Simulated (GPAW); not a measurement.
## MgB2: what the settings do to the optical spectrum

Settings are changed, step by step, from a base run on MgB2.

Main program and level: GPAW 26.7.0; DFT, PBE, plane-wave PAW (GPAW data sets), scalar-relativistic, RPA, optical limit.

### 1. Starting point

It takes space group P6/mmm (No. 191, hexagonal). The conventional cell has a = 3.085 Å, b = 3.085 Å, c = 3.523 Å, α = 90.00°, β = 90.00°, γ = 120.00°. Nearest to Mg lie 12 B at 2.51 Å. Nearest to B lie 3 B at 1.78 Å and 6 Mg at 2.51 Å. Farther neighbours are not listed.

Coordinates:

```cif
data_structure
_symmetry_space_group_name_H-M 'P 1'
_symmetry_Int_Tables_number 1
_cell_length_a 3.0850
_cell_length_b 3.0850
_cell_length_c 3.5230
_cell_angle_alpha 90.000
_cell_angle_beta 90.000
_cell_angle_gamma 120.000
_cell_volume 29.04
loop_
_atom_site_label
_atom_site_type_symbol
_atom_site_fract_x
_atom_site_fract_y
_atom_site_fract_z
_atom_site_occupancy
Mg1 Mg 0.00000 0.00000 0.00000 1
B2 B 0.66667 0.33333 0.50000 1
B3 B 0.33333 0.66667 0.50000 1
```

### 2. Ground state

The self-consistent density comes first; it also tells whether there is a gap, which decides the occupations and the need for a Drude term.

This step: DFT, PBE, plane-wave PAW (GPAW data sets), scalar-relativistic, ground state (GPAW 26.7.0).

The input, gs.py:

```python
from ase import Atoms
from ase.dft.bandgap import bandgap
from gpaw import GPAW, PW, FermiDirac

atoms = Atoms(['Mg', 'B', 'B'],
              cell=[[3.085000000014, 0.000000000000, 0.000000000000],
                    [-1.542500000007, 2.671688370688, 0.000000000000],
                    [0.000000000000, 0.000000000000, 3.523000000000]],
              scaled_positions=[[0.000000000000, 0.000000000000, 0.000000000000],
                                [0.666666666667, 0.333333333333, 0.500000000000],
                                [0.333333333333, 0.666666666667, 0.500000000000]],
              pbc=[True, True, True])
atoms.calc = GPAW(mode=PW(400), xc='PBE', kpts={'size': (9, 9, 6), 'gamma': True},
                  occupations=FermiDirac(0.05), maxiter=150, txt='gs.txt')
print('energy (eV)', atoms.get_potential_energy())
print('Fermi level (eV)', atoms.calc.get_fermi_level())
print('valence electrons', atoms.calc.get_number_of_electrons())
print('gap (eV)', bandgap(atoms.calc, output=None)[0])
print('direct gap (eV)', bandgap(atoms.calc, direct=True, output=None)[0])
atoms.calc.write('gs.gpw')
```

On the command line:

```
$ OMP_NUM_THREADS=1 python gs.py
```

Numbers of over 12 decimals in the logs are rounded to 6 here.

What it wrote:

```text
__  _  _
 | _ |_)|_||  |
 |__||  | ||/\| - 26.7.0

Versions:
  Python: 3.12.14
  ASE:    3.29.0
  Numpy:  2.5.5
  Scipy:  1.18.1
  Libxc:  7.0.0

Input parameters:
  mode=PW(ecut=400.0),
  kpts=MonkhorstPack(size=(9, 9, 6), gamma=True),
  maxiter=150,
  occupations=Occupations(name='fermi-dirac', width=0.05, fixmagmom=False),
  xc=XC(name='PBE')

Diagonalizing LCAO Hamiltonian
Converting LCAO to pw mode

         B  B

[...]
| band index |      eig [eV] | occ [0-2] |
|          0 |       -68.043 |     2.000 |
|          1 |       -34.804 |     2.000 |
|          2 |       -34.804 |     2.000 |
[...]
|         12 |        17.130 |     0.000 |
|         13 |        19.885 |     0.000 |

No gap
No difference between direct/indirect transitions

--- standard output ---
energy (eV) -15.317256
Fermi level (eV) 7.128239
valence electrons 16.0
gap (eV) 0.0
direct gap (eV) 0.0
[key lines of the parts left out:]
Converged in 8 steps
Free energy:     -15.321102
dipole moment: (-2.214207, -3.835119, -5.057148)  # |e|*Ang
```

It took 6.2 s on 1 thread of Arm Neoverse V2, shared host; peak memory 0.13 GiB.

Numbers from this step:

| Property | Result |
| --- | --- |
| energy | -15.32 eV |
| Fermi energy | 7.128 eV |
| electrons | 16 |

There are states at the Fermi level within the smearing, so the occupations stay smeared and the carriers get a Drude term.

### 3. Bands for the response

At the fixed density, many empty bands are solved on the mesh of the response, since the spectrum sums over them.

This step: DFT, PBE, plane-wave PAW (GPAW data sets), scalar-relativistic, bands at fixed density (GPAW 26.7.0).

The input, nscf.py:

```python
from ase.dft.bandgap import bandgap
from gpaw import GPAW, FermiDirac

calc = GPAW('gs.gpw').fixed_density(kpts={'size': (18, 18, 18), 'gamma': True}, nbands=31, convergence={'bands': 25},
                                    occupations=FermiDirac(0.05), txt='nscf.txt')
print('gap (eV)', bandgap(calc, output=None)[0])
print('direct gap (eV)', bandgap(calc, direct=True, output=None)[0])
print('top band over the Fermi level (eV)', min(calc.get_eigenvalues(kpt=k)[24] for k in range(len(calc.get_ibz_k_points()))) - calc.get_fermi_level())
calc.write('full.gpw', mode='all')
```

On the command line:

```
$ OMP_NUM_THREADS=1 python nscf.py
```

What it wrote:

```text
Diagonalizing LCAO Hamiltonian
Converting LCAO to pw mode
convergence criteria:
- Maximum integral of absolute [eigenst]ate change: 4e-08 eV^2 / valence electron
maximum number of iterations: 150

SCF iterations
|iter     |      energy | eigst |  dens |
|iter:   1||             | +2.65 |       |
|iter:   2||             | +0.99 |       |
|iter:   3||             | -0.38 |       |
|iter:   4||             | -2.45 |       |
|iter:   5||             | -3.78 |       |
|iter:   6||             | -5.68 |       |
|iter:   7||             | -6.90 |       |
|iter:   8||             | -7.67c|       |
SCF steps: 8
  __  _  _
 | _ |_)|_||  |
 |__||  | ||/\| - 26.7.0

Versions:
  Python: 3.12.14
  ASE:    3.29.0
  Numpy:  2.5.5
  Scipy:  1.18.1
  Libxc:  7.0.0

Input parameters:
  mode=PW(ecut=400.0),
  convergence={'bands': 25},
  gpts=array([15, 15, 18]),
  kpts=MonkhorstPack(size=(18, 18, 18), gamma=True),
  maxiter=150,
  nbands=31,
  occupations=Occupations(name='fermi-dirac', width=0.05, fixmagmom=False),
  parallel={},
  xc=XC(name='PBE')

--- standard output ---
gap (eV) 0.0
direct gap (eV) 0.0
top band over the Fermi level (eV) 23.865624
```

The job ended after 76 s (1 thread; peak memory 0.28 GiB).

### 4. Dielectric function, RPA

Local fields let the induced charge screen the field inside the cell, which as a rule lowers ε, most along directions where the density is uneven.

This step: DFT, PBE, plane-wave PAW (GPAW data sets), scalar-relativistic, RPA, optical limit (GPAW 26.7.0).

The input, df.py:

```python
from gpaw.response.df import DielectricFunction

df = DielectricFunction('full.gpw', frequencies={'type': 'nonlinear', 'domega0': 0.03, 'omega2': 8},
                        ecut=80,
                        eta=0.15,
                        nbands=25,
                        rate=0.05,
                        txt='df.txt')
for direction in ['x', 'z']:
    df.get_dielectric_function(xc='RPA', direction=direction, filename=f'df_{direction}.csv')
```

On the command line:

```
$ OMP_NUM_THREADS=1 python df.py
```

What it wrote:

```text
Using integrator: PointIntegrator
NonLinearFrequencyDescriptor(from 0.000 to 109.149 eV, 548 points)
Nonperiodic BCs:  [False False False]
Using integrator: PointIntegrator
NonLinearFrequencyDescriptor(from 0.000 to 109.149 eV, 548 points)
Nonperiodic BCs:  [False False False]
Using integrator: PointIntegrator

Calculating chi0 body with:
    Ground state adapter containing:
    Number of spins: 1
    Number of kpoints: 5832
    Number of irreducible kpoints: 370
    Number of completely occupied states: 6
    Number of partially occupied states: 9

[...]
Integral kind: spectral function wings

Calculating drude chi0 with:
    Number of frequency points:548
    Plasma frequency decay rate: 0.05 eV

    Ground state adapter containing:
    Number of spins: 1
    Number of kpoints: 5832
    Number of irreducible kpoints: 370
    Number of completely occupied states: 6
    Number of partially occupied states: 9

Symmetries of q_c:
    Direct symmetries (Uq -> q): 24
    Indirect symmetries (TUq -> q): 0
In total 24 allowed symmetries.

370 groups of equivalent kpoints. 93.655693% reduction.

Integral kind: intraband
Plasma frequency:
[[8.08-0.j 0.  +0.j 0.  +0.j]
 [0.  +0.j 8.08-0.j 0.  +0.j]
 [0.  +0.j 0.  +0.j 8.57-0.j]]
```

Run time: 17 s. Hardware: 1 thread; peak memory 0.28 GiB.

Read-outs, printed or worked out from the files:

```
centre of weight of the strongest loss peak in the window : 20.52 eV
```

The Im ε has structure finer than the step of the table below, so its rows give means over 1 eV, whole bins alone (the curve runs from 0.305 to 23.7 eV). Peaks (eV: height): E ∥ x 2.2: 11.8, 7.4: 12.1; E ∥ z 4.6: 14.0, 5.1: 19.4, 6.4: 9.97.

Sum at mesh points, not converged in k. The Im ε by photon energy; means over each step:

```csv
photon energy (eV),E ∥ x,E ∥ z
1,16.5,13.0
2,7.59,1.18
3,4.72,0.676
4,2.23,3.02
5,3.16,12.6
6,4.55,7.00
7,11.0,4.25
8,7.92,3.00
9,4.86,2.11
10,2.87,2.38
11,2.43,2.14
12,1.44,2.15
13,1.34,1.66
14,0.856,1.68
15,0.771,1.27
16,0.573,0.683
17,0.516,0.470
18,0.420,0.433
19,0.340,0.363
20,0.267,0.307
21,0.230,0.284
22,0.207,0.222
23,0.172,0.229
```

### 5. Tetrahedron sum

Another way to do the sum over the zone.

df.py, as its differences from that of step 4:

```diff
@@ -6,5 +6,6 @@
                         nbands=25,
+                        integrationmode='tetrahedron integration',
                         rate=0.05,
                         txt='df.txt')
-for direction in ['x', 'z']:
+for direction in ['x']:
     df.get_dielectric_function(xc='RPA', direction=direction, filename=f'df_{direction}.csv')
```

On the command line:

```
$ OMP_NUM_THREADS=1 python df.py
```

What it wrote:

```text
Using integrator: TetrahedronIntegrator
NonLinearFrequencyDescriptor(from 0.000 to 109.149 eV, 548 points)
Nonperiodic BCs:  [False False False]
Using integrator: TetrahedronIntegrator
NonLinearFrequencyDescriptor(from 0.000 to 109.149 eV, 548 points)
Nonperiodic BCs:  [False False False]
Using integrator: TetrahedronIntegrator

Calculating chi0 body with:
    Ground state adapter containing:
    Number of spins: 1
    Number of kpoints: 5832
    Number of irreducible kpoints: 370
    Number of completely occupied states: 6
    Number of partially occupied states: 9

[...]
In total 24 allowed symmetries.

370 groups of equivalent kpoints. 93.655693% reduction.

Calculating drude chi0 with:
    Number of frequency points:548
    Plasma frequency decay rate: 0.05 eV

    Ground state adapter containing:
    Number of spins: 1
    Number of kpoints: 5832
    Number of irreducible kpoints: 370
    Number of completely occupied states: 6
    Number of partially occupied states: 9

Symmetries of q_c:
    Direct symmetries (Uq -> q): 24
    Indirect symmetries (TUq -> q): 0
In total 24 allowed symmetries.

370 groups of equivalent kpoints. 93.655693% reduction.

Plasma frequency:
[[7.23+0.j 0.  +0.j 0.  +0.j]
 [0.  +0.j 7.23+0.j 0.  +0.j]
 [0.  +0.j 0.  +0.j 6.07+0.j]]
```

Run time: 21 s. Hardware: 1 thread; peak memory 0.29 GiB.

Read-outs, printed or worked out from the files:

| Property | Result |
| --- | --- |
| centre of weight of the strongest loss peak in the window | 20.39 eV |

The tetrahedron sum gives smoother curves; where it departs from the point sum, at least one of the two isn't converged on this mesh.

The runs together. Table of Im ε by photon energy; read off at these points:

```csv
photon energy (eV),base run,tetrahedron sum
0.50,63.6,57.8
1.00,10.1,7.57
1.50,6.86,3.73
2.00,6.34,4.75
2.24,11.8,6.30
2.50,8.53,7.35
3.00,4.95,5.26
3.50,2.82,3.36
4.00,1.67,2.36
4.50,2.23,2.06
5.00,3.09,3.07
5.27,4.55,3.57
5.50,3.83,3.61
6.00,3.54,3.44
6.50,7.71,7.15
7.00,11.5,11.2
7.44,12.1,12.4
7.50,11.9,12.3
8.00,7.38,8.96
8.50,6.34,6.53
9.00,4.68,4.94
9.50,3.16,3.64
10.00,2.80,3.11
10.50,2.72,2.82
11.00,2.69,2.52
11.50,1.74,2.07
12.00,1.44,1.69
12.50,1.25,1.47
13.00,1.50,1.30
13.50,1.01,1.10
14.00,0.873,0.966
14.50,0.806,0.854
15.00,0.739,0.756
15.50,0.740,0.660
16.00,0.553,0.578
16.50,0.461,0.526
17.00,0.543,0.504
17.50,0.519,0.483
18.00,0.419,0.402
18.50,0.362,0.350
19.00,0.335,0.321
19.50,0.309,0.291
20.00,0.252,0.255
20.50,0.255,0.228
21.00,0.239,0.206
21.50,0.192,0.201
22.00,0.221,0.202
22.50,0.187,0.185
23.00,0.177,0.177
23.50,0.162,0.165
```

The centre of weight of the strongest loss peak goes from 20.5 to 20.4 eV, at about the same cost with the bands' step included (this step alone took 21 s, against 17 s). The two runs hold different numbers of directions, so their times don't compare closely.

### 6. Summary of results

- centre of weight of the strongest loss peak in the window, first axis: 20.5 eV

**Reading.** The centre of weight of the loss peak changes by under 1 % in “tetrahedron sum”. The carriers' damping of 0.05 eV is typed, not computed; it shapes the response at the lowest energies. The curves end at 24 eV, about where the summed bands run out. GPAW's carrier term has the form −ωp²/(ω + i·rate)², which damps like twice the rate and fails at low energy, so the curves leave the lowest energies out. In the base run the sum runs over mesh points 0.13 Å⁻¹ apart with no interpolation, so peaks are partly noise of the mesh, and the Drude plasma energy, a sum over the Fermi surface, isn't converged.

[Machine, clock and banner lines and Python warnings are left out of the logs.]

[Logs are printed without paths, hosts, clocks, repeated set-up lines and the standing remarks that a program may print on its own settings, such as how far it seeks lower states.]

[Hosts, paths, dates, database ids (printed as entryN), source tags and the programs' standing remarks are cut or masked in the printed files.]
